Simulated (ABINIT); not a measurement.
# GaP (P6_3mc): one start, several treatments of the self-energy, part 2 of 2

Wanted: the gap of GaP (P6_3mc) under several approximations, with cost.

ABINIT 10.8.3; LDA and many-body steps on it, plane waves. Known limits of the many-body steps: not at the basis limit; no spin-orbit coupling; coarse k mesh.

So far. Step 5 (G0W0, Hybertsen-Louie plasmon pole): Against G0W0 in ABINIT (3×3×2 mesh, 138 bands, screening to 152.4 eV, Godby-Needs plasmon pole), the gap moves by −0.007 eV. Step 6 (G0W0, von der Linden-Horsch plasmon pole): Against G0W0 in ABINIT (3×3×2 mesh, 138 bands, screening to 152.4 eV, Godby-Needs plasmon pole), the gap moves by +0.092 eV.

## Step 7: G0W0, Engel-Farid plasmon pole

Level of this step: G0W0 on LDA, plane waves, norm-conserving pseudopotentials (ABINIT).

The input, run.abi:

```
acell 3*1.0 Angstrom
rprim 
  3.841718884622 -0.000000000005 0.000000000000
  -1.920859442307 3.327026148284 0.000000000000
  0.000000000000 0.000000000000 6.332932730000
ntypat 2
znucl 31 15
natom 4
typat 1 1 2 2
xred 
  0.666666666667 0.333333333333 0.500054490000
  0.333333333333 0.666666666667 0.000054490000
  0.666666666667 0.333333333333 0.873945510000
  0.333333333333 0.666666666667 0.373945510000
pp_dirpath "pseudos"
pseudos "Ga.upf, P.upf"
ecut 45
ngkpt 3 3 2
nshiftk 1
shiftk 0 0 0
kptopt 1
chksymbreak 0
istwfk *1
occopt 1
irdwfk 1
optdriver 4
nband 138
gwcalctyp 0
ecutsigx 45
symsigma 1
nkptgw 1
kptgw 
  0.0000000000 0.0000000000 0.0000000000
bdgw 
  25 28
ecuteps 5.6
irdscr 1
ppmodel 4
indata_prefix "in"
outdata_prefix "out"
tmpdata_prefix "tmp"
```

The run is started by

```
> OMP_NUM_THREADS=1 mpirun -n 4 abinit run.abi > log
```

Numbers of over 12 decimals in the logs are rounded to 6 here.

The program printed:

```text
.Version 10.8.3 of ABINIT. v10.8.2 released Aug 2026.

 Symmetries : space group P6_3 m c (#186); Bravais hP (primitive hexag.)
[... echo of the input left out ...]
== DATASET  1 ==================================================================
-   mpi_nproc: 4, omp_nthreads: 1 (-1 if OMP is not activated)

--- !DatasetInfo
iteration_state: {dtset: 1, }
dimensions: {natom: 4, nkpt: 6, mband: 138, nsppol: 1, nspinor: 1, nspden: 1, mpw: 7893, }
cutoff_energies: {ecut:  45.0, pawecutdg:  -1.0, }
[...]
26   5.178 -13.249 -15.208   1.286   0.789  -0.268 -13.780  -0.530   4.647
       27   6.366 -12.238  -7.446  -4.191   0.804  -0.244 -11.755   0.483   6.850
       28   6.783 -13.132  -8.164  -4.346   0.799  -0.252 -12.636   0.496   7.279

== END DATASET(S) ==============================================================
================================================================================

 -outvars: echo values of variables after computation  --------
           etotal      0.0000000000E+00
            nband         138
             nkpt           6
          spgroup         186
 [... the other variables as echoed above ...]

 Calculation completed.
```

It took 13 s on 4 MPI ranks of Intel Xeon Platinum 8488C (Sapphire Rapids), shared host; peak memory 0.96 GiB; 51 s of CPU time.

Numbers from this step:

| Item | Value |
| --- | --- |
| G0W0 gap on the points computed | 2.203 eV |
| starting gap on the mesh | 1.189 eV |
| k of the valence top | 0, 0, 0 |
| k of the conduction bottom | 0, 0, 0 |
| least direct G0W0 gap on the computed points | 2.203 eV |

Against G0W0 in ABINIT (3×3×2 mesh, 138 bands, screening to 152.4 eV, Godby-Needs plasmon pole), the gap moves by +0.005 eV.

## Step 8: One-shot Hartree-Fock

This step: one-shot Hartree-Fock on LDA, plane waves, norm-conserving pseudopotentials.

run.abi, as its differences from that of step 7:

```diff
@@ -26,4 +26,4 @@
 optdriver 4
-nband 138
-gwcalctyp 0
+nband 30
+gwcalctyp 5
 ecutsigx 45
@@ -35,5 +35,4 @@
   25 28
-ecuteps 5.6
-irdscr 1
-ppmodel 4
+ixc_sigma 40
+fftgw 31
 indata_prefix "in"
```

The program printed:

```text
.Version 10.8.3 of ABINIT. v10.8.2 released Aug 2026.

 Symmetries : space group P6_3 m c (#186); Bravais hP (primitive hexag.)
[... echo of the input left out ...]
== DATASET  1 ==================================================================
-   mpi_nproc: 4, omp_nthreads: 1 (-1 if OMP is not activated)

--- !DatasetInfo
iteration_state: {dtset: 1, }
dimensions: {natom: 4, nkpt: 6, mband: 30, nsppol: 1, nspinor: 1, nspden: 1, mpw: 7893, }
cutoff_energies: {ecut:  45.0, pawecutdg:  -1.0, }
[...]
26   5.178 -13.249 -15.208   0.000   1.000   0.000 -15.208  -1.958   3.220
       27   6.366 -12.238  -7.446   0.000   1.000   0.000  -7.446   4.792  11.158
       28   6.783 -13.132  -8.164   0.000   1.000   0.000  -8.164   4.967  11.751

== END DATASET(S) ==============================================================
================================================================================

 -outvars: echo values of variables after computation  --------
           etotal      0.0000000000E+00
            nband          30
             nkpt           6
          spgroup         186
 [... the other variables as echoed above ...]

 Calculation completed.
```

Elapsed: 7 s, on 4 MPI ranks; peak memory 0.79 GiB.

This step gave:

* quasiparticle gap on the points computed: 7.938 eV
* starting gap on the mesh: 1.189 eV
* k of the valence top: 0, 0, 0
* k of the conduction bottom: 0, 0, 0
* least direct quasiparticle gap on the computed points: 7.938 eV

Against G0W0 in ABINIT (3×3×2 mesh, 138 bands, screening to 152.4 eV, Godby-Needs plasmon pole), the gap moves by +5.740 eV.

## Step 9: Screening, 3×3×2 mesh, 138 bands, screening to 152.4 eV

This step: RPA screening on LDA, plane waves, norm-conserving pseudopotentials.

run.abi, as its differences from that of step 8:

```diff
@@ -25,14 +25,11 @@
 irdwfk 1
-optdriver 4
-nband 30
-gwcalctyp 5
-ecutsigx 45
-symsigma 1
-nkptgw 1
-kptgw 
-  0.0000000000 0.0000000000 0.0000000000
-bdgw 
-  25 28
-ixc_sigma 40
-fftgw 31
+optdriver 3
+nband 138
+ecuteps 5.6
+inclvkb 2
+awtr 1
+symchi 1
+gwcalctyp 1
+nfreqre 0
+nfreqim 16
 indata_prefix "in"
```

The program printed:

```text
.Version 10.8.3 of ABINIT. v10.8.2 released Aug 2026.

 Symmetries : space group P6_3 m c (#186); Bravais hP (primitive hexag.)
[... echo of the input left out ...]
== DATASET  1 ==================================================================
-   mpi_nproc: 4, omp_nthreads: 1 (-1 if OMP is not activated)

--- !DatasetInfo
iteration_state: {dtset: 1, }
dimensions: {natom: 4, nkpt: 6, mband: 138, nsppol: 1, nspinor: 1, nspden: 1, mpw: 7893, }
cutoff_energies: {ecut:  45.0, pawecutdg:  -1.0, }
electrons: {nelect:   5.20000000E+01, charge:   0.00000000E+00, occopt:   1.00000000E+00, tsmear:   1.00000000E-02, }

 SCREENING: Calculation of the susceptibility and dielectric matrices

 Based on a program developped by R.W. Godby, V. Olevano, G. Onida, and L. Reining.
 Incorporated in ABINIT by V. Olevano, G.-M. Rignanese, and M. Torrent.
.Using double precision arithmetic ; gwpc =  8

[... cell and pseudopotentials left out ...]
--------------------------------------------------------------------------------

 ==== K-mesh for the wavefunctions ====
 Number of points in the irreducible wedge :     6
[... list of points left out ...]
 Together with 12 symmetry operations and time-reversal symmetry
 yields    18 points in the full Brillouin Zone.

 ==== Q-mesh for the screening function ====
 Number of points in the irreducible wedge :     6
[... list of points left out ...]
 Together with 12 symmetry operations and time-reversal symmetry
 yields    18 points in the full Brillouin Zone.

 setmesh: FFT mesh size selected  =    25x   25x   50
          total number of points  =        31250

 vcoul_init : cutoff-mode = AUXILIARY_FUNCTION
 q-points for optical limit:   1
     1)      0.000010    0.000020    0.000030

- screening: taking advantage of time-reversal symmetry
- Maximum band index for partially occupied states nbvw = 26
- Remaining bands to be divided among processors   nbcw = 112
- Number of bands treated by each node ~28

 Number of electrons calculated from density =   52.0000; Expected =   52.0000
 average of density, n =  0.095196
 r_s =    1.3586
 omega_plasma =   29.7622 [eV]

 calculating chi0 at frequencies [eV] :
  1    0.000000E+00    0.000000E+00
  2    0.000000E+00    5.107465E+03
  3    0.000000E+00    9.547064E+02
[...]
16    0.000000E+00    7.755887E-01
 17    0.000000E+00    1.449759E-01

--------------------------------------------------------------------------------
  q-point number  1        q = ( 0.000000, 0.000000, 0.000000) [r.l.u.]
--------------------------------------------------------------------------------
[... chi0 elements left out ...]
  [... further frequencies ...]

 No. of calculated frequencies >  15, stop printing
 For q-point:  0.000010 0.000020 0.000030
  dielectric constant =  21.6333
  dielectric constant without local fields =  23.6218

  Average fulfillment of the sum rule on Im[epsilon] for q-point    1 :     38.22  [%]
[... wings left out ...]
  q-point number  2        q = ( 0.333333, 0.000000, 0.000000) [r.l.u.]
--------------------------------------------------------------------------------
[... chi0 elements left out ...]
  [... further frequencies ...]

 No. of calculated frequencies >  15, stop printing
  Average fulfillment of the sum rule on Im[epsilon] for q-point    2 :     40.45  [%]

 [... 4 further q-points ...]
```

It took 3.1 min on 4 MPI ranks; peak memory 1.4 GiB; 12 min of CPU time.

This step gave:

- ε∞ with local fields, on this mesh, along the program's q direction: 21.63
- the same without local fields: 23.62
- plasma frequency: 29.76 eV
- plane waves in the screening matrix: 337

## Step 10: G0W0, analytic continuation

This step: G0W0 on LDA, plane waves, norm-conserving pseudopotentials.

run.abi, as its differences from that of step 9:

```diff
@@ -25,11 +25,16 @@
 irdwfk 1
-optdriver 3
+optdriver 4
 nband 138
+gwcalctyp 1
+ecutsigx 45
+symsigma 1
+nkptgw 1
+kptgw 
+  0.0000000000 0.0000000000 0.0000000000
+bdgw 
+  25 28
 ecuteps 5.6
-inclvkb 2
-awtr 1
-symchi 1
-gwcalctyp 1
-nfreqre 0
-nfreqim 16
+irdscr 1
+nomegasi 12
+omegasimax 25 eV
 indata_prefix "in"
```

The program printed:

```text
.Version 10.8.3 of ABINIT. v10.8.2 released Aug 2026.

 Symmetries : space group P6_3 m c (#186); Bravais hP (primitive hexag.)
[... echo of the input left out ...]
== DATASET  1 ==================================================================
-   mpi_nproc: 4, omp_nthreads: 1 (-1 if OMP is not activated)

--- !DatasetInfo
iteration_state: {dtset: 1, }
dimensions: {natom: 4, nkpt: 6, mband: 138, nsppol: 1, nspinor: 1, nspden: 1, mpw: 7893, }
cutoff_energies: {ecut:  45.0, pawecutdg:  -1.0, }
[...]
26  -0.594 -13.249 -15.208   1.596   0.672  -0.482 -13.488  -0.239  -0.833
[...]
28   1.011 -13.132  -8.164  -4.094   0.749  -0.335 -12.486   0.646   1.657
       28   0.000   0.000   0.000   0.023   0.016   0.028   0.032   0.032   0.032

== END DATASET(S) ==============================================================
================================================================================

 -outvars: echo values of variables after computation  --------
           etotal      0.0000000000E+00
            nband         138
             nkpt           6
          spgroup         186
 [... the other variables as echoed above ...]

 Calculation completed.
```

Run time: 12 s. Hardware: 4 MPI ranks; peak memory 1.3 GiB.

This step gave:

```yaml
g0w0_gap_on_the_points_computed: 1.929 eV
starting_gap_on_the_mesh: 1.189 eV
k_of_the_valence_top: 0, 0, 0
k_of_the_conduction_bottom: 0, 0, 0
least_direct_g0w0_gap_on_the_computed_points: 1.929 eV
```

Against G0W0 in ABINIT (3×3×2 mesh, 138 bands, screening to 152.4 eV, Godby-Needs plasmon pole), the gap moves by −0.269 eV.

## Step 11: The runs together

Times are wall times on 4 MPI ranks of Intel Xeon Platinum 8488C (Sapphire Rapids), shared host, good to a factor of about two. A run's time includes the screening step that it read.

```csv
run,mesh,bands,screening cutoff (eV),DFT gap (eV),gap on the mesh (eV),direct (eV),ε∞ used,time
"G0W0, Godby-Needs plasmon pole",3×3×2,138,152.4,1.189,2.198,2.198,21.63,93 s
"G0W0, Hybertsen-Louie plasmon pole",3×3×2,138,152.4,1.189,2.191,2.191,21.63,95 s
"G0W0, von der Linden-Horsch plasmon pole",3×3×2,138,152.4,1.189,2.290,2.290,21.63,91 s
"G0W0, Engel-Farid plasmon pole",3×3×2,138,152.4,1.189,2.203,2.203,21.63,90 s
one-shot Hartree-Fock,3×3×2,-,-,1.189,7.938,7.938,-,7 s
"G0W0, analytic continuation",3×3×2,138,152.4,1.189,1.929,1.929,21.63,3.3 min
```

## Step 12: Results

```yaml
g0w0_godby_needs_plasmon_pole: 2.198 eV
g0w0_hybertsen_louie_plasmon_pole: 2.191 eV
g0w0_von_der_linden_horsch_plasmon_pole: 2.290 eV
g0w0_engel_farid_plasmon_pole: 2.203 eV
one_shot_hartree_fock: 7.938 eV
g0w0_analytic_continuation: 1.929 eV
known_limits: not at the basis limit; no spin-orbit coupling; coarse k mesh
```

G0W0, Hybertsen-Louie plasmon pole: −0.007 eV against G0W0, Godby-Needs plasmon pole. G0W0, von der Linden-Horsch plasmon pole: +0.092 eV against G0W0, Godby-Needs plasmon pole. G0W0, Engel-Farid plasmon pole: +0.005 eV against G0W0, Godby-Needs plasmon pole. One-shot Hartree-Fock: +5.740 eV against G0W0, Godby-Needs plasmon pole. G0W0, analytic continuation: −0.269 eV against G0W0, Godby-Needs plasmon pole. Bare exchange alone opens the gap to 7.94 eV; against G0W0, correlation takes back 5.74 eV. Bands and cutoff are finite, so the gap is not at the basis limit. The miss can reach some tenths of an eV and take either sign; the mesh is an error of its own. In the G0W0 runs levels were corrected at 1 k point alone, so a gap called «on the mesh» is the least over those, and an edge elsewhere would be missed. The 3×3×2 mesh is coarse for this cell, which bears on the long-range parts of exchange and screening. The many-body steps are scalar-relativistic: spin-orbit coupling is not in them.

[Paths, hosts, dates, memory and timing lines, banners, echoed tables and standing remarks are left out of the program output.]

[Logs are printed without paths, hosts, clocks, repeated set-up lines and the standing remarks that a program may print on its own settings, such as how far it seeks lower states.]

[Runs of the session that timed out or met a known fault of the program may be left out.]

[Hosts, paths, dates, database ids (printed as entryN), source tags and the programs' standing remarks are cut or masked in the printed files.]

[G0W0 gaps are taken among the corrected bands and points alone; a level outside them can change the order at an edge.]

[Where the unnamed code stands beside ABINIT at settings called matched, ABINIT's density can come from a denser mesh and the files from another edition; pairs whose starting gaps differed by over 0.03 eV were left out, so agreement reads better than it is.]
